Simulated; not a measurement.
# Mg_Si (−1) in a 72-atom cell of SiO2 (P3_121), part 2 of 2

Aim: the structure, spin and electronic states of Mg_Si in SiO2 (P3_121) with charge −1. The model is a cell of 72 host atoms with 1 Si taken out and 1 Mg put in.

Plane-wave PAW DFT, r2SCAN; relaxation and single points of a defect supercell at fixed charge in a uniform background.

So far: Set-up; Relaxation, r2SCAN.

### Step 2. Relaxation, r2SCAN (continued)

Level of this step: plane-wave PAW DFT, r2SCAN; relaxation of all atoms of a defect supercell at fixed charge in a uniform background; PAW set soft_1.

Step by step:

```
step  energy less that of the first step (eV)  largest force component (eV/Å)
   1                                   0.0000                          8.5329
   2                                  -3.7412                          4.6083
   3                                  -6.1444                          1.3610
   4                                  -6.5771                          0.2211
   5                                  -6.6082                          0.1130
   6                                  -6.6101                          0.0611
   7                                  -6.6108                          0.0354
   8                                  -6.6107                          0.0503
   9                                  -6.6108                          0.0353
  10                                  -6.6107                          0.0494
  11                                  -6.6115                          0.0133
```

Relaxation steps 8, 10 were tried and not accepted.

The atoms that moved most (Å, from the sites as typed, ahead of the random displacement, the mean shift of all atoms taken out):

```
atom      dx      dy      dz  length
 O14  -0.088   0.419  -0.039   0.430
  O9   0.405   0.133   0.037   0.428
 O16  -0.141   0.042   0.262   0.301
  O4   0.107  -0.103  -0.258   0.298
 O34  -0.179   0.171   0.144   0.286
 O40   0.236  -0.071  -0.144   0.285
 O42   0.139  -0.103  -0.112   0.206
 O35  -0.159   0.067   0.111   0.205
```

The largest force component ends at 0.0133 eV/Å, within the tolerance of 0.02 eV/Å. The energy fell by 6.61 eV, counted from the randomly displaced start.

Neighbours of Mg10 at the end:

```
atom  distance (Å)
  O9         1.875
 O14         1.876
 O16         1.906
  O4         1.906
Si30         3.146
Si38         3.148
Si12         3.157
 Si2         3.158
```

### Step 3. Single point on the relaxed structure

The relaxed structure is kept and the sampling changed to a 2×2×2 shifted mesh. This run also reports how far each state near the gap is spread, and the spin density at the nuclei.

The sampling is now a 2×2×2 shifted mesh.

File qm1_M1.point/input.yaml:

```yaml
crystal:
  checkpoint: "../qm1_M1.relax.run"
  host: checkpoint
total_charge: -1
basis:
  ecutwfc: 500
  xc_grid: 2
hamiltonian:
  xc: r2scan
  pseudopotentials: { kind: paw, paw: { folder: soft_1 } }
kpoints:
  mp_grid: { grid: [2, 2, 2], shift: [0.5, 0.5, 0.5] }
magnetization:
  spin_polarized: true
  initial_magnetization: 1
  spin_locking: { lock_magnetization: hard }
scf:
  occupations: { method: fermi_dirac, width: 0.01 }
  max_iter: 80
output:
  forces: true
  eigenvalues: true
  charged_corrections:
    epsilon: [2.49, 2.49, 2.52]
    static_epsilon: [4.64, 4.64, 4.86]
    defect_position: [0.265514, 0.265514, 0.5]
  eigenstates: { localisation: true }
  populations: true
  efg: {}
  band_densities: [{ bands: [v1, v1] }, { bands: [c1, c1] }]
  write_density: true
  write_potential: true
  volumetric_format: npy
  elf: true
checkpoint:
  read: "../qm1_M1.relax.run"
  write: "../qm1_M1.point.run"
  compress: false
  write_wavefunctions: false
  write_every: 100000
```

Started as:

```bash
$ dft run input.yaml --threads 8 --pin off --max-ram 15073MiB --backend cpu --events-out ev --progress --plain --runs-dir out
```

Numbers of over 12 decimals in the logs are rounded to 6 here.

What it wrote:

```text
[...]
crystal.checkpoint: the structure is that of <dir>, a `relax` run, at its step 11: its result, under r2scan at a charge of -1 e; 72 atoms read, 0 with a starting moment; crystal.structure_sha256 for this input is
[...]
Crystal: 72 atoms, lattice volume = 908.797 Å³
Basis set: ecut = 500 eV, 23025 PW (Γ), exchange–correlation on 144×144×160 points (8 copies of the dense FFT grid, shifted against one another)
Bands: 268, of which v1, the nominal top of the filled ones, is band 196 counted from 1 (195 counted from 0)
Symmetry: 1 space group operations
[...]
k-points: 4 of 8 (time reversal used)
[...]
Stability of the state it starts from, as read at its close in the collinear treatment: not read, because the mixer in use, unlike msr1, does not test its closes by its own steps (another_mixer); its run was given moments
Starting moments: Σ|m| = 1 μB on 72 of 72 sites; this step starts from the density that it was given
[...]
SCF iter  13: F=-43999.592401 eV  HF=-43999.592401 eV  |F-HF|=7.28e-12  |Δ(HF+E_count)|=  9.46e-11  Δρ=2.10e-7 (↑1.40e-7 ↓2.10e-7)  dr2=7.30e-10  dr2_τ=1.26e-11  dr2_m=4.84e-11  M=1.000 μB ∫|m|=1.138 μB  ethr=4.83e-12  ⟨swp⟩=7.0  Hψ=10491  notcnv=0
SCF 1 converged in 13 iterations: F = -43999.592401 eV  dr2 = 7.30e-10
[...]
this state was not tested for a lower state beside it, because the mixer in use, unlike msr1, does not test its closes by its own steps (another_mixer; see scf.mixing.algorithm and scf.lower_state_search)
SCF converged after 13 iterations
Magnetization: 1.0000 μB (196.0000 up, 195.0000 down)
Absolute magnetization: 1.1388 μB (∫|ρ↑−ρ↓|, with the PAW one-centre terms)
[...]
Per-site moments (μB) at R_I (Å): [(-2.0868123199331102e-5, 0.665645), (-0.00123045, 0.654712), (-2.6089014231727857e-5, 0.664286), [... 69 left out ...]
Free energy (F): -43999.592401 eV
[...]
Internal energy: -43999.592391 eV  (E = F + TS)
E sigma→0 (E₀):  -43999.592396 eV
Entropy (-TS):   -0.000010 eV (-0.000 meV/atom)
Fermi energy:    2.922100 (↑ 5.713966, ↓ 2.922100) eV
[...]
--- Forces (eV/Å), atoms counted from 1 ---
  atom   1  Si    -0.00454287    -0.00446078     0.00239765
  atom   2  Si    -0.00207978    -0.00009444    -0.00544108
  [... 1 atom left out ...]
  atom   4  O      0.00777902    -0.00153768     0.00638304
  [... 4 atoms left out ...]
  atom   9  O      0.01137227    -0.00492217    -0.01634588
  atom  10  Mg    -0.00419776    -0.00324289     0.00128490
  [... 1 atom left out ...]
  atom  12  Si    -0.00593077    -0.00777559     0.00836631
  [... 1 atom left out ...]
  atom  14  O     -0.00855188    -0.00004398     0.01381738
  [... 1 atom left out ...]
  atom  16  O     -0.00418010     0.00497656    -0.00905769
  [... 13 atoms left out ...]
  atom  30  Si     0.01105815    -0.01236699    -0.01190580
  [... 7 atoms left out ...]
  atom  38  Si    -0.01557515    -0.00193775     0.01529906
  [... 6 atoms left out ...]
  atom  45  O      0.00579739     0.00236877    -0.00363699
  [... 27 atoms left out ...]
  max |Σ_I F_I| component: 9.71e-4 eV/Å
--- PAW observables at the nuclei: V_zz in 10²¹ V/m², potentials from the cell's mean, atoms counted from 1 ---
  [... 2 lines on atoms farther from the defect left out ...]
  atom   2  Si V_zz =    -2.923446   η = 0.0851   by run symmetry: allowed
            electrostatic potential = -1354.625103 V   contact ρ = 12845.922396 e/Å³   contact ρ_s (e/Å³): all electrons -0.126624, valence -0.122764
  [... 2 lines on atoms farther from the defect left out ...]
  atom   4  O  V_zz =    -6.744277   η = 0.6131   by run symmetry: allowed
[...]
atom   9  O  V_zz =    -4.574203   η = 0.0861   by run symmetry: allowed
[...]
atom  10  Mg V_zz =    +0.878932   η = 0.7973   by run symmetry: allowed
[...]
atom  12  Si V_zz =    -2.927438   η = 0.0853   by run symmetry: allowed
[...]
atom  14  O  V_zz =    -4.565492   η = 0.0858   by run symmetry: allowed
[...]
atom  16  O  V_zz =    -6.726645   η = 0.6077   by run symmetry: allowed
[...]
atom  30  Si V_zz =    -3.259083   η = 0.3267   by run symmetry: allowed
[...]
atom  38  Si V_zz =    -3.258877   η = 0.3245   by run symmetry: allowed
[...]
atom  45  O  V_zz =    +8.785247   η = 0.1422   by run symmetry: allowed
[...]
F Makov-Payne    = n/a  (the rows are of the electrons' constant alone; dft place-levels tells what screens the charge)
[...]
--- Band table (eV; the first three rows and the last of 8) ---
[...]
[... further k-points left out ...]
--- Löwdin populations: 72 sites ---
  site symbol       q [e]    m [muB]
     0     Si      2.2033    -0.0002
     1     Si      2.2469    -0.0111
  [... 1 atom left out ...]
     3      O      6.8649     0.2852
  [... 4 atoms left out ...]
     8      O      6.9316     0.1736
     9     Mg      8.3349    -0.0052
  [... 1 atom left out ...]
    11     Si      2.2470    -0.0111
  [... 1 atom left out ...]
    13      O      6.9315     0.1735
  [... 1 atom left out ...]
    15      O      6.8654     0.2842
  [... 13 atoms left out ...]
    29     Si      2.2568    -0.0079
  [... 7 atoms left out ...]
    37     Si      2.2567    -0.0079
  [... 6 atoms left out ...]
    44      O      6.7939     0.0074
  [... 27 atoms left out ...]
  spilling = 0.013284 (of n_electrons = 391.000000)
--- Band densities, each state counted as filled ---
  window                                       electrons  max residual (eV)  cut levels
  bands: [v1, v1]                    1.000000 + 1.000000             1.0e-4           0
  bands: [c1, c1]                    1.000000 + 1.000000             4.0e-5           0
```

It took 2.4 min on 8 threads of Intel Xeon Platinum 8223CL at 3.00GHz (Skylake/Cascade Lake), shared host; peak memory 10 GiB.

Under r2SCAN at a 2×2×2 shifted mesh the largest force component on this structure is 0.02 eV/Å.

States next to the filling edge at the first k-point, on the run's own zero (eigenstates.tsv). The participation number counts the atoms that a state is spread over, of 72; bands count from 0.

```
spin  band  energy (eV)  occupation  participation  largest share on  share
down   189        2.149        1.00            6.4                O4   0.29
down   190        2.338        1.00            8.2               O14   0.19
down   191        2.404        1.00            4.6                O9   0.32
down   192        2.554        1.00            6.1               O16   0.26
down   193        2.775        1.00            6.8               O14   0.23
down   194        2.824        1.00            4.0                O9   0.36
down   195        3.021        0.00            5.8                O4   0.25
down   196        9.416        0.00           64.8               O61   0.02
down   197       10.132        0.00           54.6               O49   0.04
down   198       10.160        0.00           51.1                O5   0.04
down   199       10.344        0.00           61.1               O67   0.03
  up   190        1.973        1.00           12.6               O16   0.19
  up   191        2.085        1.00            7.6                O4   0.25
  up   192        2.256        1.00            4.8                O9   0.33
  up   193        2.295        1.00            5.7               O14   0.30
  up   194        2.390        1.00            5.9               O14   0.29
  up   195        2.445        1.00            5.1                O9   0.32
  up   196        9.407        0.00           65.0               O61   0.02
  up   197       10.124        0.00           55.5               O49   0.04
  up   198       10.148        0.00           52.7                O5   0.04
  up   199       10.334        0.00           61.4               O67   0.03
  up   200       10.850        0.00           53.9               O69   0.03
```

Under r2SCAN at the first k-point of a 2×2×2 shifted mesh, the highest filled state is spin down, spread over 4 of 72 atoms, and the lowest empty one, 0.20 eV above it, is spin down, spread over 6 of 72 atoms.

Valence electrons by atom (Löwdin), nearest atoms first, with the excess over far atoms of the same element, which can also hold differences between inequivalent host sites (the log counts sites from 0):

```
atom  distance from the centre (Å)  electrons  excess
Mg10                          0.20      8.335       -
  O4                          1.79      6.865   0.069
 O16                          1.80      6.865   0.070
  O9                          1.99      6.932   0.136
 O14                          1.99      6.931   0.136
 Si2                          3.05      2.247   0.041
Si12                          3.06      2.247   0.041
Si38                          3.21      2.257   0.051
```

The largest moments in the atoms' spheres: O4 0.20, O16 0.20, O9 0.12, O14 0.12, O6 0.02, O17 0.02 μB.

Contact couplings A = (2/3) μ0 ge μB gN μN ρs / (2S h), for each element's most abundant magnetic isotope:

```
atom  isotope  distance from the centre (Å)  contact spin density (e/Å³)  A (MHz)
  O4      17O                          1.79                        0.243    -21.8
 O16      17O                          1.80                        0.242    -21.7
 Si2     29Si                          3.05                       -0.127     16.7
Si12     29Si                          3.06                       -0.126     16.6
  O9      17O                          1.99                        0.130    -11.7
 O14      17O                          1.99                        0.130    -11.6
Si38     29Si                          3.21                      -0.0800     10.5
Si30     29Si                          3.21                      -0.0799     10.5
Mg10     25Mg                          0.20                       -0.119      4.8
 O44      17O                          4.27                       0.0152     -1.4
```

Spin density in the ac plane at fractional y = 0.266, through the centre, with atoms of Si and O and Mg within 0.45 Å of it.

Ten even steps from '0' (0.00 e/Å³) to '9' (0.19 e/Å³), each cell a mean:
```
0000000000000000000000000000
0000000000000000000000000000
0000000000000000000000000000
0000000000000000000000000000
0000000000000000000000000000
0000000000000000000000000000
0000000000000000000000000000
0000000000000000000000000000
0000000000000000000000000000
0000000000000000000000000000
0000000000000000000000000000
0000000000001210000000000000
0000000000003941000000000000
0000000000001420000000000000
0000231000000000000000000000
0001573000000000000000000000
0000221000000000000000000000
0000000000000000000000000000
0000000000000000000000000000
0000000000000000000000000000
0000000000000000000000000000
0000000000000000000000000000
0000000000000000000000000000
0000000000000000000000000000
```
Columns run along a (9.8 Å), rows up along c (10.8 Å). Atoms in or near the plane, at fractional coordinates: Si at (0.27, 0.00), Si at (0.00, 0.33), O at (0.48, 0.44), Mg at (0.29, 0.50), Si at (0.01, 0.83), O at (0.14, 0.89), O at (0.43, 0.94), Si at (0.77, 0.00), Si at (0.52, 0.33), O at (0.94, 0.44), Si at (0.77, 0.50), Si at (0.50, 0.83), O at (0.93, 0.94).

Electrostatic potential energy in the ac plane at fractional y = 0.266, through the centre, with atoms of Si and O and Mg within 0.45 Å of it. With pseudopotentials it is smooth inside the atoms' cores, unlike the true potential.

Ten even steps from '_' (-33 eV) to '@' (10 eV), each cell a mean:
```
@@@@@@@@##==..::..::--..::**@@@@@@@@%%==..::....::__..++
####%%**----==--==**::____--####%%##++====----++::____--
..::++==....**%%%%%%##==--::..::++++::--##%%%%%%##----::
::....++++**@@@@@@@@@@##==__::__::****##@@@@@@@@@@%%==__
....::**%%@@@@@@@@@@@@%%++....__--##@@@@@@@@@@@@@@%%++__
----**%%@@@@@@@@@@@@@@%%##++====##%%@@@@@@@@@@@@@@%%##++
%%%%%%@@@@@@@@@@@@@@@@@@@@%%####%%@@@@@@@@@@@@@@@@@@@@%%
@@@@@@@@@@@@@@@@@@@@@@@@@@@@@@@@@@@@@@@@@@@@@@@@@@@@@@@@
@@@@@@@@@@@@@@@@@@@@@@@@@@@@@@@@@@@@@@@@@@@@@@@@@@@@@@@@
@@@@@@@@@@@@%%%%%%%%@@@@@@@@@@@@@@@@@@%%%%####%%%%@@@@@@
@@@@@@@@@@%%++::::++%%@@@@@@@@@@@@@@%%##==....--##%%@@@@
@@@@@@@@%%##..____..##%%%%%%@@@@@@@@%%++__----__++**##%%
%%@@@@@@@@##::____::##**::::**@@@@@@%%++..::::__--..__--
**%%%%@@%%%%##++++##%%++..__==##%%%%%%**++--::++==____..
::--++##++++%%@@@@@@@@%%**--::::--**++--++%%%%%%%%++----
..__::******%%@@@@@@@@%%##::..::__==****##@@@@@@@@%%++..
____::##%%@@@@@@@@@@@@%%##::__....++%%@@@@@@@@@@@@%%**..
--==**%%@@@@@@@@@@@@@@@@%%##====**%%@@@@@@@@@@@@@@@@%%**
####%%@@@@@@@@@@@@@@@@@@@@%%####%%@@@@@@@@@@@@@@@@@@@@%%
@@@@@@@@@@@@@@@@@@@@@@@@@@@@@@%%@@@@@@@@@@@@@@@@@@@@@@@@
@@@@@@@@@@@@@@@@@@@@@@@@@@@@@@@@@@@@@@@@@@@@@@@@@@@@@@@@
@@@@@@@@@@%%##**##%%%%@@@@@@@@@@@@@@@@%%######%%@@@@@@@@
@@@@@@@@%%**::....==##@@@@@@@@@@@@@@%%**--....==##@@@@@@
@@@@@@@@%%--..==--..**%%%%@@@@@@@@@@%%--..==::..**##%%@@
```
Columns run along a (9.8 Å; values clipped at the 3rd and 97th percentile), rows up along c (10.8 Å). Atoms in or near the plane, at fractional coordinates: Si at (0.27, 0.00), Si at (0.00, 0.33), O at (0.48, 0.44), Mg at (0.29, 0.50), Si at (0.01, 0.83), O at (0.14, 0.89), O at (0.43, 0.94), Si at (0.77, 0.00), Si at (0.52, 0.33), O at (0.94, 0.44), Si at (0.77, 0.50), Si at (0.50, 0.83), O at (0.93, 0.94).

Valence density in the ac plane at fractional y = 0.266, through the centre, with atoms of Si and O and Mg within 0.45 Å of it. It is the smooth field of the valence electrons, not physical close to the nuclei.

Values in e/Å³, 13 rows by 16 columns, each cell a mean:
```
 0  0  1  1  0  1  4  2  0  0  1  1  0  1  4  3
 0  1  2  1  0  0  1  1  0  1  2  1  0  0  1  1
 0  0  0  0  0  0  0  0  0  0  0  0  0  0  0  0
 1  0  0  0  0  0  0  0  1  0  0  0  0  0  0  0
 0  0  0  0  0  0  0  0  0  0  0  0  0  0  0  0
 0  0  0  0  2  0  0  0  0  0  0  0  0  0  0  0
 0  0  0  2 12  3  1  2  1  0  0  0  0  1  2  2
 1  0  1  1  0  0  1  3  1  0  1  1  0  1  3  3
 0  0  1  1  0  0  0  0  0  0  1  1  0  0  0  0
 1  0  0  0  0  0  0  0  1  1  0  0  0  0  0  0
 0  0  0  0  0  0  0  0  1  0  0  0  0  0  0  0
 0  0  0  0  0  0  0  0  0  0  0  0  0  0  0  0
 0  0  0  0  0  0  0  0  0  0  0  0  0  0  0  0
```
Columns run along a (9.8 Å), rows up along c (10.8 Å). Atoms in or near the plane, at fractional coordinates: Si at (0.27, 0.00), Si at (0.00, 0.33), O at (0.48, 0.44), Mg at (0.29, 0.50), Si at (0.01, 0.83), O at (0.14, 0.89), O at (0.43, 0.94), Si at (0.77, 0.00), Si at (0.52, 0.33), O at (0.94, 0.44), Si at (0.77, 0.50), Si at (0.50, 0.83), O at (0.93, 0.94).

From the caveats of place-levels on the r2SCAN run of this state at a 2×2×2 shifted mesh, each cut to its opening words:

- charge −1 (1 μB): its alignment with the host at atomic sites is doubtful: the mean over the far sites moves by -0.0508 eV from their farther parts to their nearer, more than [...]
- charge −1 (1 μB): its displacements don't fall off away from the defect: farther atoms stand 0.068 Å off the host's places
- charge −1 (1 μB): flagged: stability check not made

### Step 4. Outcome

```yaml
charge: −1
total_moment: 1.00 μB, locked in the input
energy_gained_in_the_first_finished_relaxation_of_this_state_as_set_up: 6.61 eV, from the randomly displaced start
largest_displacement_from_the_ideal_sites: 0.43 Å
neighbours_of_mg10: O 1.88, O 1.88, O 1.91, O 1.91, Si 3.15, Si 3.15, Si 3.16, Si 3.16 Å
correction_by_place_levels_image_charge_and_alignment_r2scan: 0.43 eV
move_of_mg10_off_its_site: 0.20 Å
highest_filled_state_at_the_first_k_point: spin down, spread over 4 of 72 atoms
lowest_empty_state_at_the_first_k_point: 0.20 eV above it, spin down, spread over 6 of 72 atoms
largest_moment_in_an_atom_s_sphere: 0.20 μB on O4; 1 other comes within a tenth of that
largest_contact_hyperfine_coupling: -22 MHz (17O, O4)
```

At charge −1 the cell relaxes by 6.61 eV from its start (a figure that depends in part on that start) in its first finished relaxation; after the last one (r2SCAN) atoms stand up to 0.43 Å from the ideal sites; at the first k-point the highest filled state is spread over 4 of 72 atoms and the lowest empty one lies 0.20 eV above it. place-levels (r2SCAN) holds charge −1 at 1 μB, and puts (0/−1) at 1.15 eV and (−1/−2) at 2.34 eV above the valence top, with a gap of 6.60 eV. The energy fell by 6.611 eV from the randomly displaced start; against the sites as typed, O14 ends farthest off, by 0.43 Å, once the mean shift is taken out. Against a neutral run at the same places, place-levels reads the difference in charge as narrow (1.43 Å where it is widest against the cell, wide from 1.48 Å); the carrier so read can be that of either run. Limits: r2SCAN makes the gap too small and tends to spread out bound carriers.

[Logs are printed without paths, hosts, clocks, repeated set-up lines and the standing remarks that a program may print on its own settings, such as how far it seeks lower states.]

[Hosts, paths, dates, database ids (printed as entryN), source tags and the programs' standing remarks are cut or masked in the printed files.]

[A defect's name tells the site on which it was built; relaxed atoms can leave that site.]

[For some hosts the program warned that the k-mesh of the response run may be too coarse for force constants and the static dielectric constant; such warnings are not shown here.]
